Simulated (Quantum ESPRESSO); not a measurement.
**NaI (Fm-3m): a volume series of phonon spectra**

Which modes of NaI drive its thermal expansion?

Measurements to reproduce:
- volume expansion coefficient 135 1e-6/K near room temperature (given in “Descriptors for thermal expansion in solids”, 2017, arXiv:1701.03966)

Program: Quantum ESPRESSO 7.5. Level of theory: DFT LDA, scalar-relativistic, plane waves, GBRV ultrasoft pseudopotentials. Results are calculated unless marked as measured.

## 1. The structure

It takes space group Fm-3m (No. 225, cubic). Conventional cell: a = 6.473 Å, b = 6.473 Å, c = 6.473 Å, α = 90.00°, β = 90.00°, γ = 90.00°. Nearest to Na lie 6 I at 3.24 Å. I has 6 Na at 3.24 Å nearest. Farther neighbours and most contacts between anions are not listed.

## 2. A first coarse run

A cheap single point shows whether the cell is a metal or an insulator and how far it is from rest; that sets the k-mesh and the occupations of what follows.

Input file probe.in:

```
&control
   calculation = 'scf'
   prefix = 'x'
   outdir = './tmp'
   pseudo_dir = './pseudo'
   tprnfor = .true.
   tstress = .true.
   verbosity = 'high'
/
&system
   ibrav = 0
   nat = 2
   ntyp = 2
   ecutwfc = 34.0
   ecutrho = 204.0
   occupations = 'smearing'
   smearing = 'gaussian'
   degauss = 0.01
/
&electrons
   conv_thr = 1.0d-07
   mixing_beta = 0.7
   electron_maxstep = 100
/
ATOMIC_SPECIES
 Na     22.9898  Na.upf
 I     126.9045  I.upf
CELL_PARAMETERS angstrom
     0.000000000    3.236400000    3.236400000
     3.236400000    0.000000000    3.236400000
     3.236400000    3.236400000    0.000000000
ATOMIC_POSITIONS crystal
 Na     0.000000000   0.000000000   0.000000000
 I      0.500000000   0.500000000   0.500000000
K_POINTS automatic
 6 6 6 0 0 0
```

Run with:

```
$ OMP_NUM_THREADS=1 mpirun -n 8 pw.x -nk 8 -in probe.in > probe.out
```

What it wrote:

```text
Program PWSCF v.7.5

     This program is part of the open-source Quantum ESPRESSO suite
     for quantum simulation of materials; please cite
         "P. Giannozzi et al., J. Phys.:Condens. Matter 21 395502 (2009);
         "P. Giannozzi et al., J. Phys.:Condens. Matter 29 465901 (2017);
         "P. Giannozzi et al., J. Chem. Phys. 152 154105 (2020);
     in publications or presentations arising from this work. More details at

     Message from routine setup:
     using ibrav=0 with symmetry is DISCOURAGED, use correct ibrav instead

     G-vector sticks info
     --------------------
     sticks:   dense  smooth     PW     G-vecs:    dense   smooth      PW
     Sum        1045     703    211                22419    12195    2085

     Using Slab Decomposition

     bravais-lattice index     =            0
     lattice parameter (alat)  =       8.6492  a.u.
     unit-cell volume          =     457.5233 (a.u.)^3
     number of atoms/cell      =            2
     number of atomic types    =            2
     number of electrons       =        16.00
     number of Kohn-Sham states=           12
     kinetic-energy cutoff     =      34.0000  Ry
     charge density cutoff     =     204.0000  Ry
     scf convergence threshold =      1.0E-07
     mixing beta               =       0.7000
     number of iterations used =            8  plain     mixing
     Exchange-correlation= SLA  PZ   NOGX NOGC
                           (   1   1   0   0   0   0   0)

     celldm(1)=   8.649202  celldm(2)=   0.000000  celldm(3)=   0.000000
     celldm(4)=   0.000000  celldm(5)=   0.000000  celldm(6)=   0.000000

     crystal axes: (cart. coord. in units of alat)
               a(1) = (   0.000000   0.707107   0.707107 )
               a(2) = (   0.707107   0.000000   0.707107 )
               a(3) = (   0.707107   0.707107   0.000000 )

     reciprocal axes: (cart. coord. in units 2 pi/alat)
               b(1) = ( -0.707107  0.707107  0.707107 )
               b(2) = (  0.707107 -0.707107  0.707107 )
               b(3) = (  0.707107  0.707107 -0.707107 )

     PseudoPot. # 1 for Na read from file:
     ./pseudo/Na.upf
     Pseudo is Ultrasoft, Zval =  9.0
     Using radial grid of  819 points,  5 beta functions with:
                l(1) =   0
                l(2) =   0
                l(3) =   1
                l(4) =   1
                l(5) =   2
     Q(r) pseudized with  8 coefficients,  rinner =    1.250   1.250   1.250
                                                       1.250   1.250

     PseudoPot. # 2 for I  read from file:
     ./pseudo/I.upf
     Pseudo is Ultrasoft + core correction, Zval =  7.0
     Using radial grid of  893 points,  6 beta functions with:
                l(1) =   0
                l(2) =   0
                l(3) =   1
                l(4) =   1
                l(5) =   2
                l(6) =   2
     Q(r) pseudized with  8 coefficients,  rinner =    1.500   1.500   1.500
                                                       1.500   1.500

     atomic species   valence    mass     pseudopotential
     Na                9.00    22.98980     Na( 1.00)
     I                 7.00   126.90450     I ( 1.00)

     48 Sym. Ops., with inversion, found

                                    s                        frac. trans.

      isym =  1     identity

 cryst.   s( 1) = (     1          0          0      )
                  (     0          1          0      )
                  (     0          0          1      )

 cart.    s( 1) = (  1.0000000 -0.0000000  0.0000000 )
                  ( -0.0000000  1.0000000  0.0000000 )
                  ( -0.0000000  0.0000000  1.0000000 )

      isym =  2     180 deg rotation - cart. axis [0,0,1]

 cryst.   s( 2) = (     0          1         -1      )
                  (     1          0         -1      )
                  (     0          0         -1      )

 cart.    s( 2) = ( -1.0000000  0.0000000  0.0000000 )
                  (  0.0000000 -1.0000000  0.0000000 )
                  (  0.0000000 -0.0000000  1.0000000 )

      isym =  3     180 deg rotation - cart. axis [0,1,0]

 cryst.   s( 3) = (     0         -1          1      )
                  (     0         -1          0      )
                  (     1         -1          0      )

 cart.    s( 3) = ( -1.0000000 -0.0000000 -0.0000000 )
                  (  0.0000000  1.0000000 -0.0000000 )
                  (  0.0000000  0.0000000 -1.0000000 )

      isym =  4     180 deg rotation - cart. axis [1,0,0]

 cryst.   s( 4) = (    -1          0          0      )
                  (    -1          0          1      )
                  (    -1          1          0      )

 cart.    s( 4) = (  1.0000000  0.0000000 -0.0000000 )
                  ( -0.0000000 -1.0000000 -0.0000000 )
                  ( -0.0000000 -0.0000000 -1.0000000 )

      isym =  5     180 deg rotation - cart. axis [1,1,0]

 cryst.   s( 5) = (    -1          0          1      )
[...]
cart.    s( 5) = ( -0.0000000  1.0000000 -0.0000000 )
[...]
isym =  6     180 deg rotation - cart. axis [1,-1,0]

 cryst.   s( 6) = (     0         -1          0      )
[...]
cart.    s( 6) = (  0.0000000 -1.0000000 -0.0000000 )
[...]
isym =  7      90 deg rotation - cart. axis [0,0,-1]

 cryst.   s( 7) = (     0          1          0      )
[...]
cart.    s( 7) = (  0.0000000  1.0000000  0.0000000 )
[...]
isym =  8      90 deg rotation - cart. axis [0,0,1]

 cryst.   s( 8) = (     1          0         -1      )
[...]
cart.    s( 8) = ( -0.0000000 -1.0000000  0.0000000 )
[...]
isym =  9     180 deg rotation - cart. axis [1,0,1]

 cryst.   s( 9) = (    -1          1          0      )
[...]
cart.    s( 9) = (  0.0000000  0.0000000  1.0000000 )
[...]
isym = 10     180 deg rotation - cart. axis [-1,0,1]

 cryst.   s(10) = (     0          0         -1      )
[...]
cart.    s(10) = ( -0.0000000  0.0000000 -1.0000000 )
[...]
isym = 11      90 deg rotation - cart. axis [0,1,0]

 cryst.   s(11) = (     0          0          1      )
[...]
cart.    s(11) = ( -0.0000000 -0.0000000  1.0000000 )
[...]
isym = 12      90 deg rotation - cart. axis [0,-1,0]

 cryst.   s(12) = (     1         -1          0      )
[...]
cart.    s(12) = (  0.0000000 -0.0000000 -1.0000000 )
[...]
6.3275   8.7678   8.7678   9.9443

     occupation numbers
     1.0000   1.0000   1.0000   1.0000   1.0000   1.0000   1.0000   1.0000
     0.0000   0.0000   0.0000   0.0000

          k = 0.2357 0.0000-0.0000 (  1511 PWs)   bands (ev):

   -48.4316 -20.9285 -20.9273 -20.9273  -9.5612   0.7036   1.2518   1.2518
     5.9323   8.2584   9.3496   9.9057

     occupation numbers
     1.0000   1.0000   1.0000   1.0000   1.0000   1.0000   1.0000   1.0000
     0.0000   0.0000   0.0000   0.0000

          k = 0.3536 0.1179-0.1179 (  1534 PWs)   bands (ev):

   -48.4316 -20.9308 -20.9279 -20.9278  -9.4353  -0.0563   1.0454   1.0855
     6.7131   8.1040   8.5592   9.8898

     occupation numbers
     1.0000   1.0000   1.0000   1.0000   1.0000   1.0000   1.0000   1.0000
     0.0000   0.0000   0.0000   0.0000

          k =-0.2357-0.4714 0.4714 (  1529 PWs)   bands (ev):

   -48.4316 -20.9322 -20.9283 -20.9278  -9.3272  -0.5706   0.7806   1.0514
     6.9080   7.9758   9.3560   9.5651

     occupation numbers
     1.0000   1.0000   1.0000   1.0000   1.0000   1.0000   1.0000   1.0000
     0.0000   0.0000   0.0000   0.0000

          k =-0.1179-0.3536 0.3536 (  1526 PWs)   bands (ev):

   -48.4316 -20.9317 -20.9286 -20.9275  -9.3531  -0.4484   0.7044   1.1775
     7.0804   8.1184   9.2155   9.2935

     occupation numbers
     1.0000   1.0000   1.0000   1.0000   1.0000   1.0000   1.0000   1.0000
     0.0000   0.0000   0.0000   0.0000

          k = 0.0000-0.2357 0.2357 (  1530 PWs)   bands (ev):

[...]
occupation numbers
[...]
k = 0.4714 0.0000-0.0000 (  1544 PWs)   bands (ev):

[...]
occupation numbers
[...]
k =-0.1179-0.5893 0.5893 (  1541 PWs)   bands (ev):

[...]
occupation numbers
[...]
k =-0.0000-0.4714 0.4714 (  1516 PWs)   bands (ev):

[...]
occupation numbers
[...]
k =-0.7071 0.0000 0.0000 (  1524 PWs)   bands (ev):

   -48.4315 -20.9315 -20.9287 -20.9287  -9.2693  -0.4837   0.7070   0.7070
     5.7334   6.8565  11.0833  12.5031

     occupation numbers
     1.0000   1.0000   1.0000   1.0000   1.0000   1.0000   1.0000   1.0000
     0.0000   0.0000   0.0000   0.0000

          k =-0.2357-0.4714 0.7071 (  1536 PWs)   bands (ev):

   -48.4316 -20.9311 -20.9293 -20.9281  -9.3345  -0.2650   0.5288   0.9474
     7.1720   8.0553   8.2612  10.3192

     occupation numbers
     1.0000   1.0000   1.0000   1.0000   1.0000   1.0000   1.0000   1.0000
     0.0000   0.0000   0.0000   0.0000

          k =-0.1179-0.3536 0.5893 (  1536 PWs)   bands (ev):

   -48.4316 -20.9314 -20.9297 -20.9284  -9.2824  -0.2987   0.2638   0.8048
     7.2937   7.9179   9.1818   9.8107

     occupation numbers
     1.0000   1.0000   1.0000   1.0000   1.0000   1.0000   1.0000   1.0000
     0.0000   0.0000   0.0000   0.0000

          k =-0.7071 0.2357 0.0000 (  1536 PWs)   bands (ev):

   -48.4316 -20.9310 -20.9298 -20.9290  -9.2629  -0.2454   0.3340   0.5533
     6.6160   7.8140   9.8632   9.8957

     occupation numbers
     1.0000   1.0000   1.0000   1.0000   1.0000   1.0000   1.0000   1.0000
     0.0000   0.0000   0.0000   0.0000

     the Fermi energy is     3.9175 ev

!    total energy              =    -160.00709536 Ry
     estimated scf accuracy    <       0.00000002 Ry
     smearing contrib. (-TS)   =      -0.00000000 Ry
     internal energy E=F+TS    =    -160.00709536 Ry

     The total energy is F=E-TS. E is the sum of the following terms:
     one-electron contribution =     -85.41927978 Ry
     hartree contribution      =      46.80148338 Ry
     xc contribution           =     -61.43595938 Ry
     ewald contribution        =     -59.95333957 Ry

     convergence has been achieved in   6 iterations

     Forces acting on atoms (cartesian axes, Ry/au):

     atom    1 type  1   force =    -0.00000000   -0.00000000    0.00000000
     atom    2 type  2   force =     0.00000000    0.00000000    0.00000000
     The non-local contrib.  to forces
     atom    1 type  1   force =     0.00000000    0.00000000   -0.00000000
     atom    2 type  2   force =     0.00000000    0.00000000    0.00000000
     The ionic contribution  to forces
     atom    1 type  1   force =    -0.00000000   -0.00000000   -0.00000000
     atom    2 type  2   force =    -0.00000000    0.00000000   -0.00000000
     The local contribution  to forces
     atom    1 type  1   force =    -0.00000000    0.00000000    0.00000000
     atom    2 type  2   force =    -0.00000000    0.00000000    0.00000000
     The core correction contribution to forces
     atom    1 type  1   force =     0.00000000    0.00000000    0.00000000
     atom    2 type  2   force =    -0.00000000    0.00000000   -0.00000000
     The Hubbard contrib.    to forces
     atom    1 type  1   force =     0.00000000    0.00000000    0.00000000
     atom    2 type  2   force =     0.00000000    0.00000000    0.00000000
     The SCF correction term to forces
     atom    1 type  1   force =    -0.00000000   -0.00000000    0.00000000
     atom    2 type  2   force =     0.00000000   -0.00000000    0.00000000

     Total force =     0.000000     Total SCF correction =     0.000000

     Computing stress (Cartesian axis) and pressure

          total   stress  (Ry/bohr**3)                   (kbar)     P=      -19.76
  -0.00013430   0.00000000  -0.00000000          -19.76        0.00       -0.00
   0.00000000  -0.00013430  -0.00000000            0.00      -19.76       -0.00
  -0.00000000  -0.00000000  -0.00013430           -0.00       -0.00      -19.76

     kinetic stress (kbar)   5039.24      0.00     -0.00
                                0.00   5039.24     -0.00
                               -0.00     -0.00   5039.24

     local   stress (kbar)   9035.96      0.00      0.00
                                0.00   9035.96      0.00
                                0.00      0.00   9035.96

     nonloc. stress (kbar) -10398.49     -0.00     -0.00
                               -0.00 -10398.49     -0.00
                               -0.00     -0.00 -10398.49

     hartree stress (kbar)   5015.95      0.00      0.00
                                0.00   5015.95      0.00
                                0.00      0.00   5015.95

     exc-cor stress (kbar)  11492.80      0.00      0.00
                                0.00  11492.80      0.00
                                0.00      0.00  11492.80

     corecor stress (kbar) -13779.72     -0.00     -0.00
                               -0.00 -13779.72     -0.00
                               -0.00     -0.00 -13779.72

     ewald   stress (kbar)  -6425.50      0.00      0.00
                                0.00  -6425.50      0.00
                                0.00      0.00  -6425.50

     hubbard stress (kbar)      0.00      0.00      0.00
                                0.00      0.00      0.00
                                0.00      0.00      0.00

     DFT-D   stress (kbar)      0.00      0.00      0.00
[...]
XDM     stress (kbar)      0.00      0.00      0.00
[...]
dft-nl  stress (kbar)      0.00      0.00      0.00
                                0.00      0.00      0.00
                                0.00      0.00      0.00

     TS-vdW  stress (kbar)      0.00      0.00      0.00
                                0.00      0.00      0.00
                                0.00      0.00      0.00

     MDB     stress (kbar)      0.00      0.00      0.00
                                0.00      0.00      0.00
                                0.00      0.00      0.00

     3D-RISM stress (kbar)      0.00      0.00      0.00
                                0.00      0.00      0.00
                                0.00      0.00      0.00

     Writing all to output data dir ./tmp/x.save/ :
     XML data file, charge density, pseudopotentials, collected wavefunctions

   JOB DONE.
```

Wall time 2.9 s (8 MPI ranks of AMD EPYC 7B13 (Zen 3), shared host); 21 s of CPU time.

This step gave:

- volume per atom: 33.90 Å³
- pressure: -1.976 GPa
- gap on the k-mesh: 3.326 eV

The start is under -2.0 GPa at this level and looks like an insulator or semiconductor on this mesh.

(Part 1 of 8 ends here.)

[Logs are printed without paths, hosts, clocks, repeated set-up lines and the standing remarks that a program may print on its own settings, such as how far it seeks lower states.]

[Hosts, paths, dates, database ids (printed as entryN), source tags and the programs' standing remarks are cut or masked in the printed files.]

[A step with changed settings may run another functional than the one named; its input shows which.]

[Of the runs on displaced cells, only some may be shown.]
